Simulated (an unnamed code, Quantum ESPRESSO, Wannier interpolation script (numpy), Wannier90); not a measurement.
# Do two codes agree on the Hall response of Co3Sn2S2?, part 2 of 2

Aim: run one cell of Co3Sn2S2 through two programs and see how far the Hall conductivities agree.

unnamed code, and Quantum ESPRESSO with Wannier90; PBE, plane waves, spinors with spin–orbit coupling; Wannier interpolation.

So far. Step 4 (Interpolation on dense meshes): On the meshes from coarse to fine the spin Hall component z:xy at 300 K reads 456, 450 and 448 (hbar/e) S/cm. The last step changes it by under 1 %, so at the Fermi energy the sum has settled for this model. Step 5 (SCF on spinors, Quantum ESPRESSO): The largest moment ends at 0.34 μB, far under the largest typed one.

### Step 7. Overlaps, projections and spin matrices

Level of this step: PBE plane-wave DFT on spinors with spin-orbit coupling, PseudoDojo norm-conserving fully relativistic potentials; Wannier functions (Quantum ESPRESSO).

Overlaps between neighbouring points give spreads and the position operator; the spin matrices serve the spin current.

Contents of pw2wan.in:

```
&inputpp
  outdir = './tmp', prefix = 'w', seedname = 'w'
  write_mmn = .true., write_amn = .true., write_spn = .true., spn_formatted = .true.
/
```

Launch:

```sh
> OMP_NUM_THREADS=1 mpirun -n 16 pw2wannier90.x -in pw2wan.in > pw2wannier90.out
```

The program printed:

```text
[excerpt: banner, timings and solver notes left out]
[banner, memory and clock lines left out]
     Reading nscf_save data
     ./tmp/w.save/
     IMPORTANT: XC functional enforced from input :
     Exchange-correlation= PBE
                           (   1   4   3   4   0   0   0)
     Any further DFT definition will be discarded
     Please, verify this is what you really want
     Reading collected, re-writing distributed wavefunctions
      Spin CASE ( non-collinear )
  Wannier mode is: standalone
  -----------------
  *** Reading nnkp
  -----------------
[...]
0.000000   -0.288609    0.408295  1  1  1    1.000000
[... cut ...]
  *** Compute  A projections
  Number of local k points =       27
  AMN calculated
  ---------------
  *** Compute  M
  ---------------
  Number of local k points =       27
  MMN calculated
  ------------------
  *** Compute  Spin
  ------------------
  Number of local k points =       27
  SPIN calculated
  *** Orbital terms are not computed
  *** SHC terms are not computed
  ----------------
  *** Write bands
  ----------------
  *** Plot info is not printed
  *** Parity info is not printed
  ------------
  *** Stop pp
  ------------
     Internal routines:
     Internal routines:
```

### Step 8. Wannier90

The subspace is chosen for smoothness across the zone with the frozen states kept; with no localisation steps the functions are the projections of the trial orbitals on that subspace.

Contents of w.win:

```
num_wann = 86
num_bands = 174
exclude_bands = 1-44
dis_win_max = 45.21
dis_froz_max = 16.41
dis_num_iter = 40
dis_conv_tol = 1e-7
dis_mix_ratio = 0.8
num_iter = 0
conv_tol = 1e-6
conv_window = 4
num_print_cycles = 50
guiding_centres = true
spinors = true
spn_formatted = true
write_u_matrices = true
begin projections
f=0.000000,0.000000,0.500000:s;p;d
f=0.500000,0.000000,0.000000:s;p;d
f=0.000000,0.500000,0.000000:s;p;d
f=0.500000,0.500000,0.500000:s;p
f=0.000000,0.000000,0.000000:s;p
f=0.283000,0.283000,0.283000:s;p
f=0.717000,0.717000,0.717000:s;p
end projections
begin unit_cell_cart
ang
 2.67869500 1.54654528 4.37580000
 -2.67869500 1.54654528 4.37580000
 0.00000000 -3.09309056 4.37580000
end unit_cell_cart
begin atoms_frac
Co 0.00000000 0.00000000 0.50000000
Co 0.50000000 0.00000000 0.00000000
Co 0.00000000 0.50000000 0.00000000
Sn 0.50000000 0.50000000 0.50000000
Sn 0.00000000 0.00000000 0.00000000
S 0.28300000 0.28300000 0.28300000
S 0.71700000 0.71700000 0.71700000
end atoms_frac
mp_grid = 3 3 3
begin kpoints
 0.0000000000 0.0000000000 0.0000000000
 0.0000000000 0.0000000000 0.3333333333
 0.0000000000 0.0000000000 0.6666666667
 ... (the rest of the uniform mesh)
end kpoints
```

Launch:

```sh
> OMP_NUM_THREADS=1 mpirun -n 16 wannier90.x w > wannier90.out
```

The program printed:

```text
[excerpt: banners, tables of k-points and intermediate centres left out]
                                    SYSTEM
                                    ------
                              Lattice Vectors (Ang)
                    a_1     2.678695   1.546545   4.375800
                    a_2    -2.678695   1.546545   4.375800
                    a_3     0.000000  -3.093091   4.375800
                   Unit Cell Volume:     108.76637  (Ang^3)
                        Reciprocal-Space Vectors (Ang^-1)
                    b_1     1.172807   0.677121   0.478631
[...]
 All done: wannier90 exiting
```

Wannier90's subspace iteration was stopped at its cap, which is common practice; the check of the interpolation is the first test of the model.

Numbers from this step:

```
gauge-invariant spread : 67.51 Å²
diagonal spread        : 9.35e-4 Å²
off-diagonal spread    : 50.15 Å²
total spread           : 117.7 Å²
```

Interpolated by postw90 (geninterp) along a path through the zone, the model misses the run's bands near the Fermi energy by 16 meV r.m.s. (194 meV at most).

### Step 9. Interpolation on dense meshes

The same sums are made on Wannier90's model.

A script takes Wannier90's subspace and gauge as they are, with no iterations of its own, and reads the exact spin matrices. Pairs of states closer than 0.02 eV are damped in the spin and orbital sums (the key broadening serves the optics alone). Meshes are rounded to multiples of the Wannier mesh, and the results are averaged over the point group, which imposes its zeros and equalities. Vectors are given as (σ_yz, σ_zx, σ_xy). The axis is that of the majority spin, which the programs print as a positive magnetization (up less down electrons); the magnetic moment of electrons points against their spin, so papers that count along it give the other sign.

Contents of berry.in:

```
seed = w
model = wannier90
reduce_mesh = true
fermi_energy = 14.41221
temperature = 300
threads = 16
electrons = 47
moments = -0.000 0.008 0.345  -0.007 -0.004 0.345  0.007 -0.004 0.345  -0.000 -0.000 -0.005  -0.000 0.000 -0.012  0.000 -0.000 0.008  -0.000 -0.000 0.008
meshes = 21 21 21  48 48 48  72 72 72
outer_window = -0.99 45.21
frozen_window = -0.99 16.41
broadening = 0.1
plane = -0.5 -0.0 -0.5  1 0 0  0 0 1
plane_points = 61
node_window = 0.2
node_mesh = 10
```

Launch:

```sh
> python berry.py berry.in
```

The program printed:

```text
Wannier interpolation of Berry-phase quantities

 bands 174, functions 86, k-points 27 (3 3 3), neighbours 8
 states in the outer window: 162 to 170; frozen: 54 to 56
 subspace: Omega_I = 67.5056 A^2 [...]; least singular value of the projections 2.79e-01; [...]; share on the trial orbitals 0.9621
 total spread 117.6556 A^2
   n      centre (A)                     spread (A^2)
   1    0.0000   -1.5465    2.1879     2.0947
   2    0.0000   -1.5465    2.1879     2.1062
   3    0.0000   -1.5465    2.1879     2.1470
   4    0.0000   -1.5465    2.1879     2.1559
   5    0.0000   -1.5465    2.1879     2.1327
   6    0.0000   -1.5465    2.1879     2.1405
[...]
sums are averaged over 12 operations of the point group (6 with time reversal)
 Fermi level of the model for 47 electrons at 300 K: 14.3996 eV (-13 meV from the typed one)
 model ready after 30 s

 anomalous Hall conductivity at the Fermi level (S/cm)
   mesh            T = 0: yz          zx          xy    |  T: yz          zx          xy       seconds   points summed
   21   21   21          0.0         0.0     -1099.9  |         0.0         0.0      -972.8      32.2      9261
   48   48   48          0.0         0.0     -1022.6  |         0.0         0.0      -969.4      39.3     11259
   72   72   72          0.0         0.0     -1049.8  |         0.0         0.0      -968.6     115.0     35451
 mesh 21 21 21: spin Hall z:xy x:yz y:zx     470.6      -2.2      -9.5; orbital    1686.6     537.5     838.6; Nernst   0.000   0.000  -1.873
 mesh 48 48 48: spin Hall z:xy x:yz y:zx     474.5      -2.5      -9.4; orbital    1685.1     536.1     835.5; Nernst   0.000   0.000  -2.006
 mesh 72 72 72: spin Hall z:xy x:yz y:zx     472.4      -2.5      -9.4; orbital    1685.1     536.1     835.9; Nernst   0.000   0.000  -1.933
 largest part removed by the averaging on the shifted mesh 21 21 21 (noise of model and mesh): ahc 24, shc 10, ohc 16

 at the Fermi level, T = 300 K: states below 47.000, density of states 2.145 /eV a cell
 anomalous Nernst conductivity yz zx xy (A/(m K)):     0.000     0.000    -1.933
 plasma energies xx yy zz (eV):    1.296    1.296    1.590
 spin moment of the model (muB):    0.000    0.000    0.997
 orbital moment about the atoms (muB):   0.0000   0.0000  -0.0048
 spin Hall conductivity ((hbar/e) S/cm); rows current, columns field
   x       -11.1        0.0        0.0
             0.0       11.1       -2.5
             0.0        9.4        0.0
   y         0.0       11.1        2.5
            11.1        0.0        0.0
            -9.4        0.0        0.0
   z         0.0      472.4        0.0
          -472.4        0.0        0.0
             0.0        0.0        0.0
 orbital (atom-centred) Hall conductivity ((hbar/e) S/cm); rows current, columns field
   x       101.9        0.0        0.0
             0.0     -101.9      536.1
             0.0     -835.9        0.0
   y         0.0     -101.9     -536.1
          -101.9        0.0        0.0
           835.9        0.0        0.0
   z         0.0     1685.1        0.0
         -1685.1        0.0        0.0
             0.0        0.0        0.0
[...]
curvature map on 61 x 61 points: largest |Omega| x y z (A^2)      648.8      454.6      390.7

 touching points of neighbouring bands within 0.2 eV: 6 found (63 s; the search isn't exhaustive)
    k (fractional)              lower band  E-EF (eV)  Chern number
   0.0718   0.0718  -0.3459       47       0.071       +1
  -0.3417   0.0736   0.0736       47       0.067       +1
   0.0736  -0.3417   0.0736       47       0.067       +1
  -0.0736   0.3417  -0.0736       47       0.067       -1
   0.3417  -0.0736  -0.0736       47       0.067       -1
  -0.0718  -0.0718   0.3459       47       0.071       -1

 done after 338 s
```

Wall time 5.6 min (16 threads); peak memory 0.97 GiB.

The model follows the run's bands within 1.5 eV of the Fermi energy to 16 meV r.m.s. and 194 meV at worst, inside the 50 and 400 meV that were set as limits.

On the meshes from coarse to fine the Hall conductivity along the spin axis at 300 K reads -973, -969 and -969 S/cm. The last step changes it by under 1 %, so at the Fermi energy the sum has settled for this model.

On the meshes from coarse to fine the spin Hall component z:xy at 300 K reads 471, 474 and 472 (hbar/e) S/cm. The last step changes it by under 1 %, so at the Fermi energy the sum has settled for this model.

### Step 10. Side by side

Potentials: norm-conserving in the unnamed code, norm-conserving in Quantum ESPRESSO (PseudoDojo in both, but not the same files for Sn). Cutoffs 910 and 979.6 eV, self-consistent meshes 4×4×4 and 4×4×4, smearing 0.05 and 0.05 eV.

```csv
quantity,unnamed code,Quantum ESPRESSO
Hall conductivity along the spin axis (S/cm),-940,-969
Nernst conductivity along the spin axis (A/(m K)),-1.35,-1.93
spin Hall conductivity ((hbar/e) S/cm),448,472
"miss along the path near the Fermi energy, r.m.s. (eV)",0.02289,0.016
```

The runs together. The anomalous Hall conductivity by shift of the Fermi energy, zero at the neutral filling:

```csv
shift of the Fermi energy (eV),unnamed code (S/cm),Quantum ESPRESSO (S/cm)
-1.50,325,283
-1.40,24.4,58.5
-1.35,-125,-100
-1.25,-400,-395
-1.20,-786,-794
-1.10,-159,-241
-1.00,33,-54.9
-0.95,167,78.3
-0.85,234,93
-0.75,-170,-476
-0.70,-28.6,-364
-0.60,-631,-733
-0.55,-461,-614
-0.45,338,254
-0.35,62.7,26.2
-0.30,-80.5,-126
-0.20,-344,-325
-0.10,-838,-826
-0.05,-970,-1020
0.00,-940,-969
0.05,-787,-776
0.10,-621,-615
0.20,-245,-277
0.30,-48.2,-19.3
0.35,-5.4,28.1
0.45,215,196
0.55,398,355
0.60,563,488
0.70,520,254
0.75,341,129
0.85,201,117
0.95,168,104
1.00,110,83
1.10,45.7,27.8
1.20,57,26.9
1.25,62,48.4
1.35,96,78.2
1.40,99.7,83.9
1.50,93,55
```

### Step 11. Size in conductance quanta

The volume an atom is 15.54 Å³, and its cube root, d = 2.50 Å, serves as a length scale. One conductance quantum over that length gives (e²/h)/d = 3.874×10⁻⁵ S / 2.50×10⁻⁸ cm = 1550 S/cm. The computed -969 S/cm is -0.63 of that. For a sample with a resistivity of 50 μΩ cm (σ = 2×10⁴ S/cm, a value assumed for the example) the Hall angle would be -969/20000 = -4.8 %.

### Step 12. Summary of results

```json
{"Hall conductivity along the spin axis, the unnamed code": "-940 S/cm", "Hall conductivity along the spin axis, Quantum ESPRESSO": "-969 S/cm", "spin Hall conductivity, the unnamed code": "448 (hbar/e) S/cm", "spin Hall conductivity, Quantum ESPRESSO": "472 (hbar/e) S/cm"}
```

**Reading.** The Hall conductivities, -940 and -969, differ by 3.0 % of the larger. The spin Hall conductivities, 448 and 472, differ by 5.1 % of the larger. A shift of the Fermi energy by ±0.1 eV moves the largest component of the unnamed-code model between -970 and -621 S/cm. Leaving out the off-diagonal position elements (the tight-binding limit) moves the Hall vector by 0.081 %. The Nernst value follows the slope of the Hall curve: the Mott formula on that slope gives -1.3 A/(m K) against -1.4 from the full integral. Over the scan the two curves (xy) lie furthest apart at a shift of -0.70 eV (-28.6 against -364), which is 33 % of the larger curve's peak. Both models are summed by one script on like meshes, so this tests the states and the Wannier functions, not the sum. The spin operators differ too: projected for the unnamed code, exact for Quantum ESPRESSO. postw90, at 0 K, on coarse meshes and at the typed Fermi energy, gives a Hall vector of (0, -16, -924) S/cm on 21×21×21 and a spin Hall component z:xy of 475 on 21×21×21; sums at 0 K on such meshes scatter, so these are rough checks. The self-consistent runs give net moments of 0.96 and 0.96 μB a cell. In the results only the spin Hall component with the spin along the moments is given; where spin–orbit splittings are small, it also hangs on the damping of close pairs (0.02 eV here). Only the intrinsic part is computed; wherever there are carriers, scattering adds side-jump and skew parts of either sign. The moments ended far under the typed ones, so the state and its Hall response may hang strongly on the settings.

Computed beside measured (sizes):

```csv
run,computed (S/cm),measured,ratio
unnamed code,940,1130,0.83
Quantum ESPRESSO,969,1130,0.86
```

**Verdict.** The last run gives 0.86 of the measured value, fair agreement. The direction of the moments in the measurement isn't matched here. Measured values hold side-jump and skew-scattering parts, disorder and temperature, and differ between samples; the intrinsic part is sensitive to where the functional puts states near the Fermi energy.

[Logs and program files are shortened in this print: banners, set-up blocks, solver, clock and traceback lines can be left out without a mark of their own.]

[Logs are printed without paths, hosts, clocks, repeated set-up lines and the standing remarks that a program may print on its own settings, such as how far it seeks lower states.]

[Hosts, paths, dates, database ids (printed as entryN), source tags and the programs' standing remarks are cut or masked in the printed files.]

[Where a cell is said to come from a database of computed structures, the database is the Materials Project.]

[Lattice constants of own cells that a recipe calls measured were typed without a cited source.]

[This study's Quantum ESPRESSO runs used version 7.5.]
